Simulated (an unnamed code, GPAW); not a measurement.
# GeBr2 (model structure): what the settings do to the optical spectrum

Aim: to see which settings the spectrum of GeBr2 (model structure) depends on. The structure is a model built here, which may or may not match a known phase. The cell is first relaxed with the unnamed code.

Calculated with GPAW 26.7.0; DFT, RPBE, plane-wave PAW (GPAW data sets), scalar-relativistic, RPA, optical limit.

## 1. Starting point

The cell holds 3 atoms: 2 Br and 1 Ge. Its edges and angles: a = 3.775 Å, b = 3.775 Å, c = 30.007 Å, α = 90.0°, β = 90.0°, γ = 120.0°. All I replaced by Br in a single layer of GeI2. Vacuum lies along c. The height across the vacuum is the one that the program set for its solve, not the one typed.

## 2. Relaxation

The structure was built or cut out here, so it is relaxed before any spectrum is computed.

This step: DFT, RPBE, plane-wave PAW, default files, scalar-relativistic, relaxation (unnamed code).

Input file input.yaml:

```yaml
crystal:
  lattice:
    - [3.7751105509, 2.9e-09, 0.0]
    - [-1.887555278, 3.2693416378, 0.0]
    - [0.0, 0.0, 19.395]
  atoms:
    - { symbol: Br, position: [0.0, 0.0, 0.58000178] }
    - { symbol: Br, position: [0.6666666667, 0.3333333333, 0.41999822] }
    - { symbol: Ge, position: [0.3333333333, 0.6666666667, 0.5] }
  periodic: [true, true, false]
kpoints:
  mp_grid: { grid: [7, 7, 1] }
scf:
  occupations: { method: fermi_dirac, width: 0.05 }
hamiltonian:
  xc: rpbe
output:
  forces: true
  stress: true
relax:
  f_tol: 0.02
  max_steps: 50
  cell: {}
```

On the command line:

```sh
dft run input.yaml --threads 1 --pin off --max-ram 4096MiB --backend cpu --events-out ev --progress --plain --runs-dir out
```

Numbers of over 12 decimals in the logs are rounded to 6 here.

Log:

```text
[...]
F+E_penalty+E_count = -9881.45224395 eV   max|allowed force component| = 5.591e-4 eV/Å   (the final SCF, on the basis selected at the relaxed cell)
  cell:  # Å, volume = 446.6103 Å³
    - [4.145635, 3.209059548460955e-9, 0]
    - [-2.072818, 3.590226, 0]
    - [0, 0, 30.006538]
  atoms:
    - { symbol: Br, position: [0, 5.323805830148259e-19, 0.376699] }
    - { symbol: Br, position: [0.666667, 0.333333, 0.269660] }
    - { symbol: Ge, position: [0.333333, 0.666667, 0.323180] }
[key lines of the parts left out:]
SCF converged after 7 iterations
Free energy (F): -9881.452244 eV
Fermi energy:    -5.397327 eV
P = ½ c Tr σ = 0.0247 N/m
```

The job ended after 34 s (1 thread of Arm Neoverse V1, shared host; peak memory 0.54 GiB).

With the open boundary the program solves in a cell lengthened to 30.0 Å along the normal; volumes below are of that cell.

The steps of the relaxation:

```tsv
step	energy less that of the first step (eV)	largest force component (eV/Å)	volume (Å³)
1	0.0000	1.3750	370.34
2	-0.3867	0.0076	383.23
3	-0.5077	0.0081	411.44
4	-0.5511	0.0060	439.58
5	-0.5520	0.0021	444.37
6*	-0.5561	0.0023	444.37
7	-0.5564	0.0005	446.61
8*	-0.5564	0.0006	446.61
```

Relaxation steps marked * repeat the geometry before them on a plane-wave basis chosen anew for their cell, so energy and pressure can jump there.

Forces are held to the 12 operations that the run works with; a distortion that breaks them can't arise in this run.

```tsv
cell as run	before	after	change
a (Å)	3.775	4.146	+9.8 %
b (Å)	3.775	4.146	+9.8 %
```

The atoms that moved most (Å, along periodic axes as changes of fractional coordinates times the final cell, across vacuum about the mean position):

```tsv
atom	dx	dy	dz	length
Br2	0.000	0.000	-0.054	0.054
Br1	0.000	0.000	0.054	0.054
```

The relaxed structure:

```
Br Ge
1.0
     4.14564    0.00000    0.00000
    -2.07282    3.59023    0.00000
     0.00000    0.00000   30.00654
Br Ge
2 1
Direct
  0.00000 0.00000 0.37670
  0.66667 0.33333 0.26966
  0.33333 0.66667 0.32318
```

The relaxation ends with a largest force component of 5.6e-4 eV/Å.

## 3. Ground state

The self-consistent density comes first; it also tells whether there is a gap, which decides the occupations and the need for a Drude term.

This step: DFT, RPBE, plane-wave PAW (GPAW data sets), scalar-relativistic, ground state (GPAW 26.7.0).

The cell differs from the one that the last finished run ended in (c 30.007 → 19.395 Å).

Input file gs.py:

```python
from ase import Atoms
from ase.dft.bandgap import bandgap
from gpaw import GPAW, PW, FermiDirac

atoms = Atoms(['Br', 'Br', 'Ge'],
              cell=[[4.145635358615, 0.000000003217, 0.000000000000],
                    [-2.072817682093, 3.590225533779, 0.000000000000],
                    [0.000000000000, 0.000000000000, 19.395000000000]],
              scaled_positions=[[0.000000000000, 0.000000000000, 0.582801877300],
                                [0.666666666667, 0.333333333333, 0.417198122700],
                                [0.333333333333, 0.666666666667, 0.500000000000]],
              pbc=[True, True, False])
atoms.calc = GPAW(mode=PW(500), xc='RPBE', kpts={'size': (6, 6, 1), 'gamma': True},
                  occupations=FermiDirac(0.05), maxiter=150, txt='gs.txt')
print('energy (eV)', atoms.get_potential_energy())
print('Fermi level (eV)', atoms.calc.get_fermi_level())
print('valence electrons', atoms.calc.get_number_of_electrons())
print('gap (eV)', bandgap(atoms.calc, output=None)[0])
print('direct gap (eV)', bandgap(atoms.calc, direct=True, output=None)[0])
atoms.calc.write('gs.gpw')
```

On the command line:

```sh
OMP_NUM_THREADS=1 python gs.py
```

Log:

```text
__  _  _
 | _ |_)|_||  |
 |__||  | ||/\| - 26.7.0

Versions:
  Python: 3.12.14
  ASE:    3.29.0
  Numpy:  2.5.5
  Scipy:  1.18.1
  Libxc:  7.0.0

Input parameters:
  mode=PW(ecut=500.0),
  kpts=MonkhorstPack(size=(6, 6, 1), gamma=True),
  maxiter=150,
  occupations=Occupations(name='fermi-dirac', width=0.05, fixmagmom=False),
  xc=XC(name='RPBE')

Diagonalizing LCAO Hamiltonian
Converting LCAO to pw mode

       Br
[...]
|         10 |        -0.503 |     0.000 |
|         11 |        -0.503 |     0.000 |

Gap: 2.430 eV
Transition (v -> c):
  (s=0, k=2, n=8, [0.33, -0.17, 0.00]) -> (s=0, k=0, n=9, [0.00, 0.00, 0.00])
Direct/indirect transitions are different
Direct gap: 2.921 eV
Transition at: (s=0, k=0, n=8, [0.00, 0.00, 0.00])
vacuum-level: 2.624  # V

--- standard output ---
energy (eV) -8.772741
Fermi level (eV) -2.650672
valence electrons 18.0
gap (eV) 2.429747
direct gap (eV) 2.920578
[key lines of the parts left out:]
Converged in 9 steps
Free energy:      -8.772741
dipole moment: (-8.842337, -13.954212, 0.000571)  # |e|*Ang
```

This step gave:

| Item | Value |
| --- | --- |
| energy | -8.773 eV |
| Fermi energy | -2.651 eV |
| gap on the k-mesh | 2.430 eV |
| direct gap on the mesh | 2.921 eV |
| electrons | 18 |

There is a gap, 2.43 eV on this mesh (points off the mesh can give less), so no carriers' term is needed.

## 4. Bands for the response

The response needs many more empty bands than the density does.

This step: DFT, RPBE, plane-wave PAW (GPAW data sets), scalar-relativistic, bands at fixed density (GPAW 26.7.0).

Input file nscf.py:

```python
from ase.dft.bandgap import bandgap
from gpaw import GPAW, FermiDirac

calc = GPAW('gs.gpw').fixed_density(kpts={'size': (18, 18, 1), 'gamma': True}, nbands=59, convergence={'bands': 53},
                                    occupations=FermiDirac(0.001), txt='nscf.txt')
print('gap (eV)', bandgap(calc, output=None)[0])
print('direct gap (eV)', bandgap(calc, direct=True, output=None)[0])
print('top band over the Fermi level (eV)', min(calc.get_eigenvalues(kpt=k)[52] for k in range(len(calc.get_ibz_k_points()))) - calc.get_fermi_level())
calc.write('full.gpw', mode='all')
```

On the command line:

```sh
OMP_NUM_THREADS=1 python nscf.py
```

Log:

```text
Diagonalizing LCAO Hamiltonian
Converting LCAO to pw mode
convergence criteria:
- Maximum integral of absolute [eigenst]ate change: 4e-08 eV^2 / valence electron
maximum number of iterations: 150

SCF iterations
|iter     |      energy | eigst |  dens |
|iter:   1||             | +3.78 |       |
|iter:   2||             | +2.36 |       |
|iter:   3||             | +1.30 |       |
[...]
|iter:  13||             | -6.67 |       |
|iter:  14||             | -7.22 |       |
|iter:  15||             | -7.66c|       |
SCF steps: 15
  __  _  _
 | _ |_)|_||  |
 |__||  | ||/\| - 26.7.0

Versions:
  Python: 3.12.14
  ASE:    3.29.0
  Numpy:  2.5.5
  Scipy:  1.18.1
  Libxc:  7.0.0

Input parameters:
  mode=PW(ecut=500.0),
  convergence={'bands': 53},
  gpts=array([ 24,  24, 105]),
  kpts=MonkhorstPack(size=(18, 18, 1), gamma=True),
  maxiter=150,
  nbands=59,
  occupations=Occupations(name='fermi-dirac', width=0.001, fixmagmom=False),
  parallel={},
  xc=XC(name='RPBE')

--- standard output ---
gap (eV) 2.429747
direct gap (eV) 2.906401
top band over the Fermi level (eV) 17.511258
```

Read-outs, printed or worked out from the files:

| Item | Value |
| --- | --- |
| direct gap on the mesh | 2.906 eV |

## 5. Dielectric function, RPA

Transitions between filled and empty bands, summed over the zone, give the optical response, so mesh, band count and broadening shape it.

The induced potential is part of this response.

This step: DFT, RPBE, plane-wave PAW (GPAW data sets), scalar-relativistic, RPA, optical limit (GPAW 26.7.0).

Input file df.py:

```python
from gpaw.response.df import DielectricFunction

df = DielectricFunction('full.gpw', frequencies={'type': 'nonlinear', 'domega0': 0.03, 'omega2': 8},
                        ecut=50,
                        eta=0.1,
                        nbands=53,
                        truncation='2D',
                        txt='df.txt')
for direction in ['x', 'z']:
    df.get_polarizability(xc='RPA', direction=direction, filename=f'df_{direction}.csv')
```

On the command line:

```sh
OMP_NUM_THREADS=1 python df.py
```

Log:

```text
Using integrator: PointIntegrator
NonLinearFrequencyDescriptor(from 0.000 to 34.562 eV, 414 points)
Nonperiodic BCs:  [False False  True]
Using integrator: PointIntegrator
NonLinearFrequencyDescriptor(from 0.000 to 34.562 eV, 414 points)
Nonperiodic BCs:  [False False  True]

Calculating chi0 body with:
    Ground state adapter containing:
    Number of spins: 1
    Number of kpoints: 324
    Number of irreducible kpoints: 37
    Number of completely occupied states: 9
    Number of partially occupied states: 9

    Linear response parametrization:
    q_c: [0.0, 0.0, 0.0]
[...]
Calculating chi0 optical extensions with:
    Ground state adapter containing:
    Number of spins: 1
    Number of kpoints: 324
    Number of irreducible kpoints: 37
    Number of completely occupied states: 9
    Number of partially occupied states: 9

    Linear response parametrization:
    Number of frequency points: 414
    Planewave cutoff: 50.0
    Number of bands: 53
    Number of planewaves: 245
    Broadening (eta): 0.1
Integrating chi0 head and wings.

Symmetries of q_c:
    Direct symmetries (Uq -> q): 6
    Indirect symmetries (TUq -> q): 6
In total 12 allowed symmetries.

37 groups of equivalent kpoints. 88.580247% reduction.

Integral kind: spectral function wings
```

Read-outs, printed or worked out from the files:

* static polarisability along x: 2.348 Å
* strongest absorbance peak: 4.591 eV
* peak absorbance: 19.26 %

The absorbance of the free sheet, E ∥ x has structure finer than the step of the table below, so its rows give means over 0.5 eV, whole bins alone (the curve runs from 0 to 17.5 eV). Peaks (eV: height): 4.61: 19.2, 9.68: 7.18, 12.34: 9.02.

Values under the direct gap are tails of Lorentzian lines. The absorbance of the free sheet, E ∥ x by photon energy; means over each step:

photon energy (eV), absorbance of the free sheet, E ∥ x (%) and a bar:
```
      0.5        0.0 
      1.0        0.0 
      1.5        0.0 
      2.0        0.1 
      2.5        0.2 
      3.0        1.0 ##
      3.5        4.7 ########
      4.0       11.6 ###################
      4.5       18.0 ##############################
      5.0       12.6 #####################
      5.5       10.4 #################
      6.0        7.7 #############
      6.5        2.0 ###
      7.0        1.3 ##
      7.5        2.2 ####
      8.0        2.5 ####
      8.5        2.5 ####
      9.0        4.7 ########
      9.5        6.4 ###########
     10.0        6.6 ###########
     10.5        5.6 #########
     11.0        4.5 #######
     11.5        4.7 ########
     12.0        5.9 ##########
     12.5        7.6 #############
     13.0        4.8 ########
     13.5        4.1 #######
     14.0        4.3 #######
     14.5        3.7 ######
     15.0        3.5 ######
     15.5        3.4 ######
     16.0        3.4 ######
     16.5        3.1 #####
     17.0        2.8 #####
```

## 6. Local-field cutoff, 100 eV

Local fields come from the short-wavelength part of the response; the cutoff sets how many plane waves describe it.

Input file df.py:

```python
from gpaw.response.df import DielectricFunction

df = DielectricFunction('full.gpw', frequencies={'type': 'nonlinear', 'domega0': 0.03, 'omega2': 8},
                        ecut=100,
                        eta=0.1,
                        nbands=53,
                        truncation='2D',
                        txt='df.txt')
for direction in ['z']:
    df.get_polarizability(xc='RPA', direction=direction, filename=f'df_{direction}.csv')
```

On the command line:

```sh
OMP_NUM_THREADS=1 python df.py
```

Log:

```text
Using integrator: PointIntegrator
NonLinearFrequencyDescriptor(from 0.000 to 34.562 eV, 414 points)
Nonperiodic BCs:  [False False  True]
Using integrator: PointIntegrator
NonLinearFrequencyDescriptor(from 0.000 to 34.562 eV, 414 points)
Nonperiodic BCs:  [False False  True]

Calculating chi0 body with:
    Ground state adapter containing:
    Number of spins: 1
    Number of kpoints: 324
    Number of irreducible kpoints: 37
    Number of completely occupied states: 9
    Number of partially occupied states: 9

    Linear response parametrization:
    q_c: [0.0, 0.0, 0.0]
[...]
Calculating chi0 optical extensions with:
    Ground state adapter containing:
    Number of spins: 1
    Number of kpoints: 324
    Number of irreducible kpoints: 37
    Number of completely occupied states: 9
    Number of partially occupied states: 9

    Linear response parametrization:
    Number of frequency points: 414
    Planewave cutoff: 100.0
    Number of bands: 53
    Number of planewaves: 649
    Broadening (eta): 0.1
Integrating chi0 head and wings.

Symmetries of q_c:
    Direct symmetries (Uq -> q): 6
    Indirect symmetries (TUq -> q): 6
In total 12 allowed symmetries.

37 groups of equivalent kpoints. 88.580247% reduction.

Integral kind: spectral function wings
```

The Im polarisability per area has structure finer than the step of the table below, so its rows give means over 0.5 eV, whole bins alone (the curve runs from 0 to 17.5 eV). Peaks (eV: height): base run 8.15: 0.501, 12.10: 0.389, 16.85: 0.822; local-field cutoff, 100 eV 8.39: 0.509, 12.10: 0.392, 16.85: 0.812.

The runs together. Table of Im polarisability per area by photon energy; means over each step:

```tsv
photon energy (eV)	base run (Å)	local-field cutoff, 100 eV (Å)
0.5	2.0e-4	2.0e-4
1.0	4.1e-4	4.1e-4
1.5	6.5e-4	6.4e-4
2.0	9.5e-4	9.3e-4
2.5	0.00157	0.00153
3.0	0.00584	0.00556
3.5	0.00598	0.00570
4.0	0.00777	0.00734
4.5	0.0129	0.0120
5.0	0.0211	0.0205
5.5	0.0197	0.0195
6.0	0.0145	0.0144
6.5	0.0341	0.0342
7.0	0.0266	0.0265
7.5	0.0633	0.0601
8.0	0.315	0.287
8.5	0.383	0.398
9.0	0.173	0.178
9.5	0.199	0.201
10.0	0.167	0.169
10.5	0.137	0.137
11.0	0.173	0.173
11.5	0.260	0.259
12.0	0.341	0.342
12.5	0.207	0.211
13.0	0.234	0.231
13.5	0.368	0.365
14.0	0.412	0.411
14.5	0.401	0.400
15.0	0.378	0.377
15.5	0.425	0.421
16.0	0.579	0.573
16.5	0.698	0.686
17.0	0.761	0.755
```

## 7. Scissors of 0.5 eV

A scissors shift moves all empty bands up rigidly, as a cheap stand-in for the quasiparticle correction.

Input file df.py:

```python
from gpaw.response.df import DielectricFunction

df = DielectricFunction('full.gpw', frequencies={'type': 'nonlinear', 'domega0': 0.03, 'omega2': 8},
                        ecut=50,
                        eta=0.1,
                        nbands=53,
                        truncation='2D',
                        eshift=0.5,
                        txt='df.txt')
for direction in ['x']:
    df.get_polarizability(xc='RPA', direction=direction, filename=f'df_{direction}.csv')
```

On the command line:

```sh
OMP_NUM_THREADS=1 python df.py
```

Log:

```text
Using integrator: PointIntegrator
NonLinearFrequencyDescriptor(from 0.000 to 34.562 eV, 414 points)
Nonperiodic BCs:  [False False  True]
Using integrator: PointIntegrator
NonLinearFrequencyDescriptor(from 0.000 to 34.562 eV, 414 points)
Nonperiodic BCs:  [False False  True]

Calculating chi0 body with:
    Ground state adapter containing:
    Number of spins: 1
    Number of kpoints: 324
    Number of irreducible kpoints: 37
    Number of completely occupied states: 9
    Number of partially occupied states: 9

    Linear response parametrization:
    q_c: [0.0, 0.0, 0.0]
[...]
Calculating chi0 optical extensions with:
    Ground state adapter containing:
    Number of spins: 1
    Number of kpoints: 324
    Number of irreducible kpoints: 37
    Number of completely occupied states: 9
    Number of partially occupied states: 9

    Linear response parametrization:
    Number of frequency points: 414
    Planewave cutoff: 50.0
    Number of bands: 53
    Number of planewaves: 245
    Broadening (eta): 0.1
Integrating chi0 head and wings.

Symmetries of q_c:
    Direct symmetries (Uq -> q): 6
    Indirect symmetries (TUq -> q): 6
In total 12 allowed symmetries.

37 groups of equivalent kpoints. 88.580247% reduction.

Integral kind: spectral function wings
```

Read-outs, printed or worked out from the files:

| Item | Value |
| --- | --- |
| static polarisability along x | 2.147 Å |
| strongest absorbance peak | 5.084 eV |
| peak absorbance | 20.87 % |

The absorbance of the free sheet has structure finer than the step of the table below, so its rows give means over 0.5 eV, whole bins alone (the curve runs from 0 to 17.5 eV). Peaks (eV: height): base run 4.61: 19.2, 9.68: 7.18, 12.34: 9.02; scissors of 0.5 eV 5.08: 20.9, 10.17: 7.55, 12.83: 9.41.

The runs together. Table of absorbance of the free sheet by photon energy; means over each step:

```tsv
photon energy (eV)	base run (%)	scissors of 0.5 eV (%)
0.5	0.00366	0.00263
1.0	0.0150	0.0106
1.5	0.0392	0.0266
2.0	0.0897	0.0565
2.5	0.219	0.116
3.0	1.03	0.267
3.5	4.73	1.21
4.0	11.6	5.36
4.5	18.0	12.9
5.0	12.6	19.6
5.5	10.4	13.8
6.0	7.71	11.3
6.5	2.03	8.33
7.0	1.31	2.19
7.5	2.15	1.41
8.0	2.52	2.30
8.5	2.48	2.68
9.0	4.72	2.63
9.5	6.43	4.98
10.0	6.64	6.76
10.5	5.58	6.98
11.0	4.46	5.86
11.5	4.65	4.68
12.0	5.93	4.87
12.5	7.56	6.16
13.0	4.79	7.93
13.5	4.09	5.02
14.0	4.29	4.28
14.5	3.69	4.47
15.0	3.54	3.85
15.5	3.40	3.68
16.0	3.42	3.54
16.5	3.09	3.55
17.0	2.78	3.20
```

The static polarisability goes from 2.35 to 2.15 Å and the strongest peak goes from 4.59 to 5.08 eV.

[end of part 1 of 2]

[Machine, clock and banner lines and Python warnings are left out of the logs.]

[Logs are printed without paths, hosts, clocks, repeated set-up lines and the standing remarks that a program may print on its own settings, such as how far it seeks lower states.]

[Hosts, paths, dates, database ids (printed as entryN), source tags and the programs' standing remarks are cut or masked in the printed files.]
